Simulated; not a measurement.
**The vacancy V_F in LiF (Fm-3m) at charge −1**

One charge state (−1) of a vacancy in LiF (Fm-3m), run in a cell of 54 host atoms with 1 F taken out.

Program: an electronic-structure code. Level of theory: plane-wave PAW DFT, PBEsol and HSE06; relaxation and single points of a defect supercell at fixed charge in a uniform background. Results are calculated unless marked as measured.

## Step 1: Starting point

The cell holds 53 atoms: 27 Li and 26 F. Cell: a = 8.499 Å, b = 8.499 Å, c = 8.499 Å, α = 60.0°, β = 60.0°, γ = 60.0°. It derives from LiF (space group Fm-3m). Nearest the centre at fractional (0.500, 0.500, 0.500): Li28 at 2.00 Å, Li32 at 2.00 Å, Li44 at 2.00 Å, Li34 at 2.00 Å, Li50 at 2.00 Å, Li46 at 2.00 Å, F12 at 2.83 Å, F16 at 2.83 Å. The cell carries charge −1.

Structure file:

```xyz
53
Lattice="0.0000 6.0099 6.0099 6.0099 0.0000 6.0099 6.0099 6.0099 0.0000" Properties=species:S:1:pos:R:3 pbc="T T T"
Li    0.0000    0.0000    0.0000
F     2.0033    2.0033    2.0033
Li    2.0033    2.0033    0.0000
F     4.0066    4.0066    2.0033
Li    4.0066    4.0066    0.0000
F     6.0099    6.0099    2.0033
Li    2.0033    0.0000    2.0033
F     4.0066    2.0033    4.0066
Li    4.0066    2.0033    2.0033
F     6.0099    4.0066    4.0066
Li    6.0099    4.0066    2.0033
F     8.0132    6.0099    4.0066
Li    4.0066    0.0000    4.0066
F     6.0099    2.0033    6.0099
Li    6.0099    2.0033    4.0066
F     8.0132    4.0066    6.0099
Li    8.0132    4.0066    4.0066
F    10.0165    6.0099    6.0099
Li    0.0000    2.0033    2.0033
F     2.0033    4.0066    4.0066
Li    2.0033    4.0066    2.0033
F     4.0066    6.0099    4.0066
Li    4.0066    6.0099    2.0033
F     6.0099    8.0132    4.0066
Li    2.0033    2.0033    4.0066
F     4.0066    4.0066    6.0099
Li    4.0066    4.0066    4.0066
Li    6.0099    6.0099    4.0066
F     8.0132    8.0132    6.0099
Li    4.0066    2.0033    6.0099
F     6.0099    4.0066    8.0132
Li    6.0099    4.0066    6.0099
F     8.0132    6.0099    8.0132
Li    8.0132    6.0099    6.0099
F    10.0165    8.0132    8.0132
Li    0.0000    4.0066    4.0066
F     2.0033    6.0099    6.0099
Li    2.0033    6.0099    4.0066
F     4.0066    8.0132    6.0099
Li    4.0066    8.0132    4.0066
F     6.0099   10.0165    6.0099
Li    2.0033    4.0066    6.0099
F     4.0066    6.0099    8.0132
Li    4.0066    6.0099    6.0099
F     6.0099    8.0132    8.0132
Li    6.0099    8.0132    6.0099
F     8.0132   10.0165    8.0132
Li    4.0066    4.0066    8.0132
F     6.0099    6.0099   10.0165
Li    6.0099    6.0099    8.0132
F     8.0132    8.0132   10.0165
Li    8.0132    8.0132    8.0132
F    10.0165   10.0165   10.0165
```

Screening for the image-charge correction: ε∞ = 2.09, ε0 = 9.46, from a response run on this crystal (DFPT, PBEsol) at that run's own cell.

The cell's shortest repeat is 8.5 Å.

## Step 2: Relaxing the atoms, PBEsol

Each atom starts 0.05 Å or so off its site in a random direction: a symmetric start keeps its symmetry, and would miss off-centre moves and Jahn–Teller distortions. Forces are taken at one point at (¼, ¼, ¼). The cell holds 1 electron more than the neutral one, with a uniform background that keeps it neutral on the whole.

The input, qm1.relax/input.yaml:

```yaml
crystal:
  lattice:
    - [0.0, 2.00329385, 2.00329385]
    - [2.00329385, 0.0, 2.00329385]
    - [2.00329385, 2.00329385, 0.0]
  atoms:
    - { symbol: Li, position: [0.0, 0.0, 0.0] }
    - { symbol: F, position: [0.5, 0.5, 0.5] }
  supercell: [3, 3, 3]
  defects: [{ vacancy: 27 }]
total_charge: -1
basis:
  ecutwfc: 420
  xc_grid: 2
hamiltonian:
  xc: pbesol
  pseudopotentials: { kind: paw, paw: { folder: soft_1 }, xc_functional: pbe }
kpoints:
  mp_grid: { grid: [1, 1, 1], shift: [0.25, 0.25, 0.25] }
scf:
  occupations: { method: fixed }
  max_iter: 60
output:
  forces: true
  charged_corrections:
    epsilon: 2.09
    static_epsilon: 9.46
    defect_position: [0.5, 0.5, 0.5]
relax:
  f_tol: 0.02
  max_steps: 60
  random_displacement: { amplitude: 0.05, seed: 1402 }
checkpoint:
  write: "../qm1.relax.run"
  compress: false
  write_wavefunctions: true
  write_every: 100000
```

The run is started by

```console
$ dft run input.yaml --threads 4 --pin off --max-ram 14131MiB --backend cpu --events-out ev --progress --plain --runs-dir out
```

Numbers of over 12 decimals in the logs are rounded to 6 here.

The program printed:

```text
[... repeated set-up lines and file paths are left out, and long positions are rounded to six places ...]
Engine: dft, aarch64-unknown-linux-gnu
Pseudopotentials: kind: paw
Pseudopotential: Li, paw, valence charge 3, recommended cutoff 420 eV (normal), soft_1/Li.paw
Pseudopotential: F, paw, valence charge 7, recommended cutoff 420 eV (normal), soft_1/F.paw
Functional definition: PBEsol
  exchange = pbesol_x
  correlation = pbesol_c
Crystal: 53 atoms, lattice volume = 434.138 Å³
Basis set: ecut = 420 eV, 8441 PW (Γ), exchange–correlation on 120×120×120 points (8 copies of the dense FFT grid, shifted against one another)
Bands: 185, of which v1, the nominal top of the filled ones, is band 132 counted from 1 (131 counted from 0)
Symmetry: 1 space group operations
k-points: 1
Non-local potential: Li, projectors of the file, l = 0: 3, l = 1: 2, l = 2: 1
Non-local potential: F, projectors of the file, l = 0: 2, l = 1: 2, l = 2: 1
PAW form: soft (Blöchl's): semilocal exchange-correlation on the pseudo side does not see the compensation charge
PAW frozen core: F, regenerated for the run's functional, and the local potential with it (the file was generated under x = pbe(κ = 0.804, μ = 0.219515), c = pbe(β = 0.066725))
PAW one-centre angular grid: Li, 110 points (default); XC on 64 Gauss nodes
PAW one-centre angular grid: F, 110 points (default); XC on 64 Gauss nodes
Initial density: superposition of atomic densities (chi_scale 0.1, normalization cell, long waves kept (reshape's long-wave potential 0.30 eV rms))
Initial wavefunctions: pseudopotential atomic-orbital guess
Functional: x = pbesol(κ = 0.804, μ = 0.123457), c = pbesol(β = 0.046)
SCF iter   1: F=—  HF=-26365.554264 eV  |F-HF|=—  |Δ(HF+E_count)|=         —  Δρ=7.34e-2  dr2=1.92e1  ethr=3.10e-3  ⟨swp⟩=5.0  Hψ=610  notcnv=0  defer=51
preconditioner: auto → Resta (q_TF=auto, 2.511 Å⁻¹)  ε∞=2.8  [insulator: Δε(μ)=4.013 eV  Ē_g=19.276 eV  n_scr=112 (ndim 8)  ℏωp=25.8 eV  f_vac=0.000  ε∞_Penn≈2.8]
SCF iter   2: F=—  HF=-26363.591144 eV  |F-HF|=—  |Δ(HF+E_count)|=    1.96e0  Δρ=3.52e-2  dr2=4.38e0  ethr=3.10e-3  ⟨swp⟩=2.0  Hψ=281  notcnv=0  defer=44
SCF iter   3: F=—  HF=-26363.600863 eV  |F-HF|=—  |Δ(HF+E_count)|=   9.72e-3  Δρ=1.46e-2  dr2=9.67e-1  ethr=1.66e-3  ⟨swp⟩=3.0  Hψ=274  notcnv=0  defer=51
SCF iter   4: F=—  HF=-26363.529084 eV  |F-HF|=—  |Δ(HF+E_count)|=   7.18e-2  Δρ=2.07e-3  dr2=1.56e-2  ethr=3.66e-4  ⟨swp⟩=3.0  Hψ=306  notcnv=0  defer=51
SCF iter   5: F=—  HF=-26363.536482 eV  |F-HF|=—  |Δ(HF+E_count)|=   7.40e-3  Δρ=1.00e-3  dr2=4.08e-3  ethr=5.90e-6  ⟨swp⟩=2.0  Hψ=270  notcnv=0  defer=51
SCF iter   6: F=—  HF=-26363.536362 eV  |F-HF|=—  |Δ(HF+E_count)|=   1.20e-4  Δρ=3.84e-4  dr2=5.49e-4  ethr=1.54e-6  ⟨swp⟩=3.0  Hψ=248  notcnv=0  defer=51
SCF iter   7: F=—  HF=-26363.536244 eV  |F-HF|=—  |Δ(HF+E_count)|=   1.18e-4  Δρ=9.51e-5  dr2=4.83e-5  ethr=2.08e-7  ⟨swp⟩=2.0  Hψ=237  notcnv=0  defer=51
SCF iter   8: F=-26363.536247 eV  HF=-26363.536248 eV  |F-HF|=5.23e-7  |Δ(HF+E_count)|=   4.05e-6  Δρ=2.20e-5  dr2=1.80e-6  ethr=3.79e-9  ⟨swp⟩=4.0  Hψ=454  notcnv=0
SCF 1 converged in 8 iterations: F = -26363.536247 eV  dr2 = 1.80e-6
  greatest PAW one-centre occupation: 1.000 electrons in one spin orbital (limit 2), on the Li atom at site 6 (counted from 0), in its partial waves of l = 0
relax step   1: F+E_penalty+E_count = -26363.53624746 eV  Δ(F+E_penalty+E_count) = +0.000e0 eV  max|allowed force component| = 8.627e-1 eV/Å  Δτ_max = 0.0000 Å  (8 SCF iters, dr2 threshold 1.00e-5 eV, accepted)
[... the SCF cycles and remarks between the steps are left out from here to the last step ...]
relax step   2: F+E_penalty+E_count = -26364.06865527 eV  Δ(F+E_penalty+E_count) = -5.324e-1 eV  max|allowed force component| = 5.122e-1 eV/Å  Δτ_max = 0.0620 Å  (5 SCF iters, dr2 threshold 4.65e-5 eV, accepted)
relax step   3: F+E_penalty+E_count = -26364.35996345 eV  Δ(F+E_penalty+E_count) = -2.913e-1 eV  max|allowed force component| = 1.253e-1 eV/Å  Δτ_max = 0.0841 Å  (6 SCF iters, dr2 threshold 1.64e-5 eV, accepted)
relax step   4: F+E_penalty+E_count = -26364.37830893 eV  Δ(F+E_penalty+E_count) = -1.835e-2 eV  max|allowed force component| = 8.398e-3 eV/Å  Δτ_max = 0.0209 Å  (5 SCF iters, dr2 threshold 9.81e-7 eV, accepted)
iter 1 solved again at ethr=2.20e-10 eV; its pass at ethr=3.10e-3 eV (dr2=5.81e-7 eV) is discarded
SCF iter   1: F=—  HF=-26364.378649 eV  |F-HF|=—  |Δ(HF+E_count)|=         —  Δρ=1.45e-5  dr2=5.83e-7  ethr=2.20e-10  ⟨swp⟩=1.0  Hψ=451  notcnv=0  defer=44
SCF iter   2: F=—  HF=-26364.378309 eV  |F-HF|=—  |Δ(HF+E_count)|=   3.40e-4  Δρ=7.04e-6  dr2=1.78e-7  ethr=2.20e-10  ⟨swp⟩=2.0  Hψ=273  notcnv=0  defer=44
SCF iter   3: F=-26364.378309 eV  HF=-26364.378309 eV  |F-HF|=8.25e-9  |Δ(HF+E_count)|=   8.70e-8  Δρ=3.48e-6  dr2=4.89e-8  ethr=3.79e-11  ⟨swp⟩=3.0  Hψ=453  notcnv=0
SCF 5 converged in 3 iterations: F = -26364.378309 eV  dr2 = 4.89e-8
relax step   5: F+E_penalty+E_count = -26364.37830905 eV  Δ(F+E_penalty+E_count) = -1.197e-7 eV  max|allowed force component| = 8.436e-3 eV/Å  Δτ_max = 0.0000 Å  (3 SCF iters, accepted)
NSCF: frozen V_eff on 1 k-points
the band table was solved once a step of the walk had ended and its energy, with any forces and stress, was formed, with the checks that follow a solve (894 applications of the Hamiltonian). They found nothing against the state; [...]
SCF converged after 3 iterations
Free energy (F): -26364.378309 eV
Harris-Foulkes:  -26364.378309 eV  (|F-HF|=8.25e-9)
Internal energy: -26364.378309 eV  (E = F + TS)
E sigma→0 (E₀):  -26364.378309 eV
Fermi energy:    7.704442 eV
--- Per-component energies (eV) ---
  E_band       = -3151.164106
  E_kinetic    = 5638.048245
  E_local      = -17498.509402  (includes V_loc(G=0)·N_el)
  E_nonlocal   = 1754.885200
  E_hartree    = 6100.834894
  E_xc         = -2248.843497
  E_vxc        = -2905.478952  (∫ρ·V_xc dr)
  E_paw        = -5767.695495  (= ΣΔE_a)
  E_vpaw       = -2341.793610  (= ΣTr[D̂ρ^β])
  E_aug_tail   = 0.025660  (compensation charges beyond the density's cutoff)
  E_ewald      = -14344.227423
  E_core_change = 1.103509  (= ΣΔE_core)
  E_smearing   = -0.000000  (= −TS)
  E_closure    = 0.000000  (closes the sum)
  E_deformation_potential = -15.574763  (in the stress; not in F)
  Σ components = -26364.378309   (vs F -26364.378309, Δ=0.00e0)
--- Forces (eV/Å), atoms counted from 1 ---
  atom   1  Li    -0.00162622    -0.00113427    -0.00169651
  atom   2  F     -0.00155276    -0.00175309    -0.00031382
  [... 7 atoms left out ...]
  atom  10  F      0.00309074    -0.00034411     0.00028009
  [... 1 atom left out ...]
  atom  12  F     -0.00526422    -0.00143860     0.00141796
  [... 11 atoms left out ...]
  atom  24  F     -0.00429758     0.00280444    -0.00318427
  [... 3 atoms left out ...]
  atom  28  Li    -0.00176542    -0.00090535    -0.00262346
  [... 2 atoms left out ...]
  atom  31  F     -0.00225858    -0.00251061     0.00033831
  atom  32  Li    -0.00085749    -0.00326580    -0.00054714
  [... 1 atom left out ...]
  atom  34  Li     0.00230901     0.00137661     0.00551683
  [... 9 atoms left out ...]
  atom  44  Li    -0.00400293    -0.00100933     0.00034597
  [... 1 atom left out ...]
  atom  46  Li     0.00177524     0.00370821     0.00017071
  [... 3 atoms left out ...]
  atom  50  Li     0.00311165     0.00056936     0.00436779
  [... 3 atoms left out ...]
  max |Σ_I F_I| component: 9.54e-5 eV/Å
--- Charged-cell corrections in eV (Makov–Payne, q = -1.000 e, ε = 9.460) ---
  F (periodic)     = -26364.378309  (uncorrected; the corrections below are reported, never added to it)
  E_corr1          = +0.290309  (monopole, q²α_M/2εL)
  F Makov-Payne    = -26364.088000  (F + E_corr1; no measured alignment; for a localised charge, not one spread in a band: unchecked)
  no potential alignment in this run, which stands beside a crystal: run the host's input off dft write-host-input, and read the two finished runs by dft place-levels (neither reads a slab, a wire or a sheet, whose cell leaves a vacuum)
--- Band table (eV) ---
  k-point 0: bands = ["-39.5526", "-39.4897", "-39.4781", "-39.4643", [... 177 left out ...] "18.1494", "18.2006", "18.5227", "18.7547"]
--- Relaxed structure (5 steps of the walk, 5 accepted, 0 SCFs on fresh bases) ---
  F+E_penalty+E_count = -26364.37830905 eV   max|allowed force component| = 8.436e-3 eV/Å
  atoms:
    - { symbol: Li, position: [0.000347, 0.000221, 0.000296] }
    - { symbol: F, position: [0.166888, 0.166704, 0.166888] }
    [... 7 atoms left out ...]
    - { symbol: F, position: [0.159626, 0.499940, 0.500059] }
    [... 1 atom left out ...]
    - { symbol: F, position: [0.159225, 0.500256, 0.841320] }
    [... 11 atoms left out ...]
    - { symbol: F, position: [0.500202, 0.159397, 0.841200] }
    [... 3 atoms left out ...]
    - { symbol: Li, position: [0.340274, 0.340251, 0.659911] }
    [... 2 atoms left out ...]
    - { symbol: F, position: [0.500334, 0.841012, 0.159489] }
    - { symbol: Li, position: [0.340330, 0.659702, 0.340428] }
    [... 1 atom left out ...]
    - { symbol: Li, position: [0.340550, 0.659969, 0.660431] }
    [... 9 atoms left out ...]
    - { symbol: Li, position: [0.659765, 0.340181, 0.340441] }
    [... 1 atom left out ...]
    - { symbol: Li, position: [0.660202, 0.340568, 0.660250] }
    [... 3 atoms left out ...]
    - { symbol: Li, position: [0.660190, 0.659913, 0.340842] }
    [... 3 atoms left out ...]
```

The job ended after 18 s (4 threads of Arm Neoverse V1, shared host; peak memory 0.77 GiB; 64 s of CPU time).

The steps of the relaxation:

```tsv
step	energy less that of the first step (eV)	largest force component (eV/Å)
1	0.0000	0.8627
2	-0.5324	0.5122
3	-0.8237	0.1253
4	-0.8421	0.0084
5	-0.8421	0.0084
```

The atoms that moved most (Å, from the sites as typed, ahead of the random displacement, the mean shift of all atoms taken out):

```tsv
atom	dx	dy	dz	length
Li50	0.002	0.003	-0.082	0.082
Li44	0.081	-0.002	-0.003	0.081
Li32	-0.002	0.081	-0.002	0.081
Li46	0.002	-0.081	0.002	0.081
Li28	-0.002	-0.003	0.081	0.081
Li34	-0.081	0.002	0.001	0.081
F12	0.047	0.000	-0.046	0.065
F39	-0.047	0.046	0.000	0.065
```

The largest force component ends at 0.0084 eV/Å, within the tolerance of 0.02 eV/Å. The energy fell by 0.84 eV, counted from the randomly displaced start.

The atoms nearest to the centre after the run:

```tsv
atom	distance (Å)
Li32	1.919
Li44	1.919
Li28	1.920
Li50	1.924
Li34	1.926
Li46	1.926
F26	2.893
F10	2.893
F22	2.893
F31	2.896
F16	2.897
F24	2.897
F43	2.898
F12	2.899
F39	2.899
F33	2.900
```

## Step 3: Relaxing the atoms, HSE06

A change of functional changes the forces, most of all where a carrier localises, so the structure is relaxed again under HSE06.

The sampling is now the zone centre alone.

The input, qm1.hrelax/input.yaml:

```yaml
crystal:
  checkpoint: "../qm1.relax.run"
  host: checkpoint
total_charge: -1
basis:
  ecutwfc: 420
  xc_grid: 2
hamiltonian:
  xc: hse06
  pseudopotentials: { kind: paw, paw: { folder: soft_1 } }
kpoints:
  mp_grid: { grid: [1, 1, 1] }
scf:
  occupations: { method: fixed }
  max_iter: 60
output:
  forces: true
  charged_corrections:
    epsilon: 2.09
    static_epsilon: 9.46
    defect_position: [0.5, 0.5, 0.5]
relax:
  f_tol: 0.03
  max_steps: 40
  escape_saddle: false
checkpoint:
  read: "../qm1.relax.run"
  write: "../qm1.hrelax.run"
  compress: false
  write_wavefunctions: true
  write_every: 100000
```

The program printed:

```text
[...]
Warning: checkpoint.read: hamiltonian.xc differs: saved pbesol, current hse06; the SCF iterates under this deck's functional from the saved state
crystal.checkpoint: the structure is that of <dir>, a `relax` run, at its step 5: its result, under pbesol at a charge of -1 e; 53 atoms read, 0 with a starting moment; this deck's functional is hse06; crystal.structure_sha256 for this input is
exact exchange: scf.exx.singularity resolves to wigner_seitz, which cuts the screened interaction at the faces of the exchange supercell's Wigner-Seitz cell, so that each pair interacts once, at the shortest of its separations (the periodic images that this [...]
[...]
davidson cushion auto → on  (no smearing: the cushion is to keep the highest requested band from converging to the state above it; pin scf.eigensolver.cushion to override)
Crystal: 53 atoms, lattice volume = 434.138 Å³
Basis set: ecut = 420 eV, 8441 PW (Γ), exchange–correlation on 120×120×120 points (8 copies of the dense FFT grid, shifted against one another)
Bands: 185, of which v1, the nominal top of the filled ones, is band 132 counted from 1 (131 counted from 0)
Symmetry: 1 space group operations
[...]
k-points: 1
[...]
SCF iter   7: F=-26615.634153 eV  HF=-26615.634153 eV  |F-HF|=5.02e-8  |Δ(HF+E_count)|=   5.86e-7  Δρ=3.21e-6  dr2=1.86e-8  ethr=1.39e-10  ⟨swp⟩=5.0  Hψ=561  notcnv=0
SCF 1 converged in 7 iterations: F = -26615.634153 eV  dr2 = 1.86e-8
[...]
Exchange kernel: α = 0.2500, screened, ω = 0.2079 Å⁻¹, Wigner–Seitz truncation, v(0) = 756.1773 eV·Å³, q-mesh 1×1×1, nearest image of the exchange supercell L = 8.50 Å, pair-density grid 36×36×36, without the augmentation charges, whose exchange is taken in [...]
Frozen-core exchange: fock
[...]
SCF iter   7: F=-26614.470282 eV  HF=-26614.470329 eV  |F-HF|=4.76e-5  |Δ(HF+E_count)|=   7.41e-5  Δρ=2.41e-5  dr2=5.60e-6  ethr=4.58e-9  ⟨swp⟩=4.0  Hψ=656  notcnv=0
SCF 2 stopped early in 7 iterations: F = -26614.470282 eV  dr2 = 5.60e-6
  Residual-converged pass: ⟨swp⟩=2.0  Hψ=354  notcnv=0  max |occ|·‖R‖ = 5.5e-6 eV (tolerance 6.7e-6 eV)  dr2=5.60e-6  dr2_onsite=1.77e-7  max |Δocc| = 0.0e0
hybrid outer 1: dexx = +6.446e-2 eV, tail = 1.15e-4 eV
SCF iter   1: F=—  HF=-26614.471993 eV  |F-HF|=—  |Δ(HF+E_count)|=         —  Δρ=5.13e-5  dr2=8.07e-6  ethr=2.18e-7  ⟨swp⟩=4.0  Hψ=484  notcnv=0
[...]
SCF iter   4: F=-26614.471992 eV  HF=-26614.471992 eV  |F-HF|=1.02e-10  |Δ(HF+E_count)|=   2.75e-8  Δρ=7.28e-7  dr2=1.41e-9  ethr=4.66e-11  ⟨swp⟩=3.0  Hψ=480  notcnv=0
SCF 3 converged in 4 iterations: F = -26614.471992 eV  dr2 = 1.41e-9
[...]
hybrid outer 2: dexx = +1.266e-6 eV, tail = 3.16e-8 eV, Δε = 5.48e-4 eV (about 9.38e-6 eV left of the loop's levels), ΔF = 1.26e-3 eV/Å (tail 1.89e-4)
relax step   1: F+E_penalty+E_count = -26614.47199280 eV  Δ(F+E_penalty+E_count) = +0.000e0 eV  max|allowed force component| = 1.906e-2 eV/Å  Δτ_max = 0.0000 Å  (18 SCF iters, accepted)
hybrid SCF converged: 2 outer / 11 inner (+7 warm-up), last move |dexx| = 1.27e-6 eV, tail = 3.16e-8 eV
Stability not checked: this state was not tested for a lower state beside it, because the functional holds exact exchange (a hybrid, or Hartree-Fock), whose exchange loop this test does not read (fock_operator; see scf.lower_state_search)
Free energy (F): -26614.471993 eV
[...]
Internal energy: -26614.471993 eV  (E = F + TS)
E sigma→0 (E₀):  -26614.471993 eV
Fermi energy:    7.261723 eV
[...]
--- Forces (eV/Å), atoms counted from 1 ---
  atom   1  Li    -0.00149449    -0.00117582    -0.00183892
  atom   2  F     -0.00233356    -0.00252576    -0.00087219
  [... 7 atoms left out ...]
  atom  10  F      0.01690043    -0.00598548    -0.00534656
  [... 11 atoms left out ...]
  atom  22  F     -0.00738648     0.01905706    -0.01020198
  [... 3 atoms left out ...]
  atom  26  F     -0.00572393    -0.00666417     0.01157903
  [... 1 atom left out ...]
  atom  28  Li     0.00314376     0.00419191     0.01804316
  [... 2 atoms left out ...]
  atom  31  F     -0.00231010    -0.00951999     0.00725867
  atom  32  Li     0.00415642     0.01740691     0.00446631
  [... 1 atom left out ...]
  atom  34  Li    -0.01830352    -0.00359609     0.00057006
  [... 9 atoms left out ...]
  atom  44  Li     0.01667308     0.00392055     0.00524187
  [... 1 atom left out ...]
  atom  46  Li    -0.00311227    -0.01692235    -0.00500632
  [... 3 atoms left out ...]
  atom  50  Li    -0.00175787    -0.00455635    -0.01643469
  [... 3 atoms left out ...]
  max |Σ_I F_I| component: 1.75e-5 eV/Å
--- Charged-cell corrections in eV (Makov–Payne, q = -1.000 e, ε = 9.460) ---
[...]
E_corr1          = +0.290309  (monopole, q²α_M/2εL)
[...]
--- Band table (eV) ---
[...]
guard bands above this table: 17 of the run's 185 bands. The solve was not asked for them (output.publish_guard_bands: true or output.eigenvalues: true publishes all)
--- Relaxed structure (1 steps of the walk, 1 accepted, 0 SCFs on fresh bases) ---
  F+E_penalty+E_count = -26614.47199280 eV   max|allowed force component| = 1.906e-2 eV/Å
  atoms:
    - { symbol: Li, position: [0.000347, 0.000221, 0.000296] }
    - { symbol: F, position: [0.166888, 0.166704, 0.166888] }
    [... 7 atoms left out ...]
    - { symbol: F, position: [0.159626, 0.499940, 0.500059] }
    [... 11 atoms left out ...]
    - { symbol: F, position: [0.500058, 0.159601, 0.499967] }
    [... 3 atoms left out ...]
    - { symbol: F, position: [0.500162, 0.499964, 0.159589] }
    [... 1 atom left out ...]
    - { symbol: Li, position: [0.340274, 0.340251, 0.659911] }
    [... 2 atoms left out ...]
    - { symbol: F, position: [0.500334, 0.841012, 0.159489] }
    - { symbol: Li, position: [0.340330, 0.659702, 0.340428] }
    [... 1 atom left out ...]
    - { symbol: Li, position: [0.340550, 0.659969, 0.660431] }
    [... 9 atoms left out ...]
    - { symbol: Li, position: [0.659765, 0.340181, 0.340441] }
    [... 1 atom left out ...]
    - { symbol: Li, position: [0.660202, 0.340568, 0.660250] }
    [... 3 atoms left out ...]
    - { symbol: Li, position: [0.660190, 0.659913, 0.340842] }
    [... 3 atoms left out ...]
```

It took 30 s on 4 threads; peak memory 0.91 GiB.

No atom moved by 0.005 Å in the relaxation.

The largest force component ends at 0.0191 eV/Å, within the tolerance of 0.03 eV/Å.

[end of part 1 of 2]

[Logs are printed without paths, hosts, clocks, repeated set-up lines and the standing remarks that a program may print on its own settings, such as how far it seeks lower states.]

[Hosts, paths, dates, database ids (printed as entryN), source tags and the programs' standing remarks are cut or masked in the printed files.]

[A defect's name tells the site on which it was built; relaxed atoms can leave that site.]

[For some hosts the program warned that the k-mesh of the response run may be too coarse for force constants and the static dielectric constant; such warnings are not shown here.]
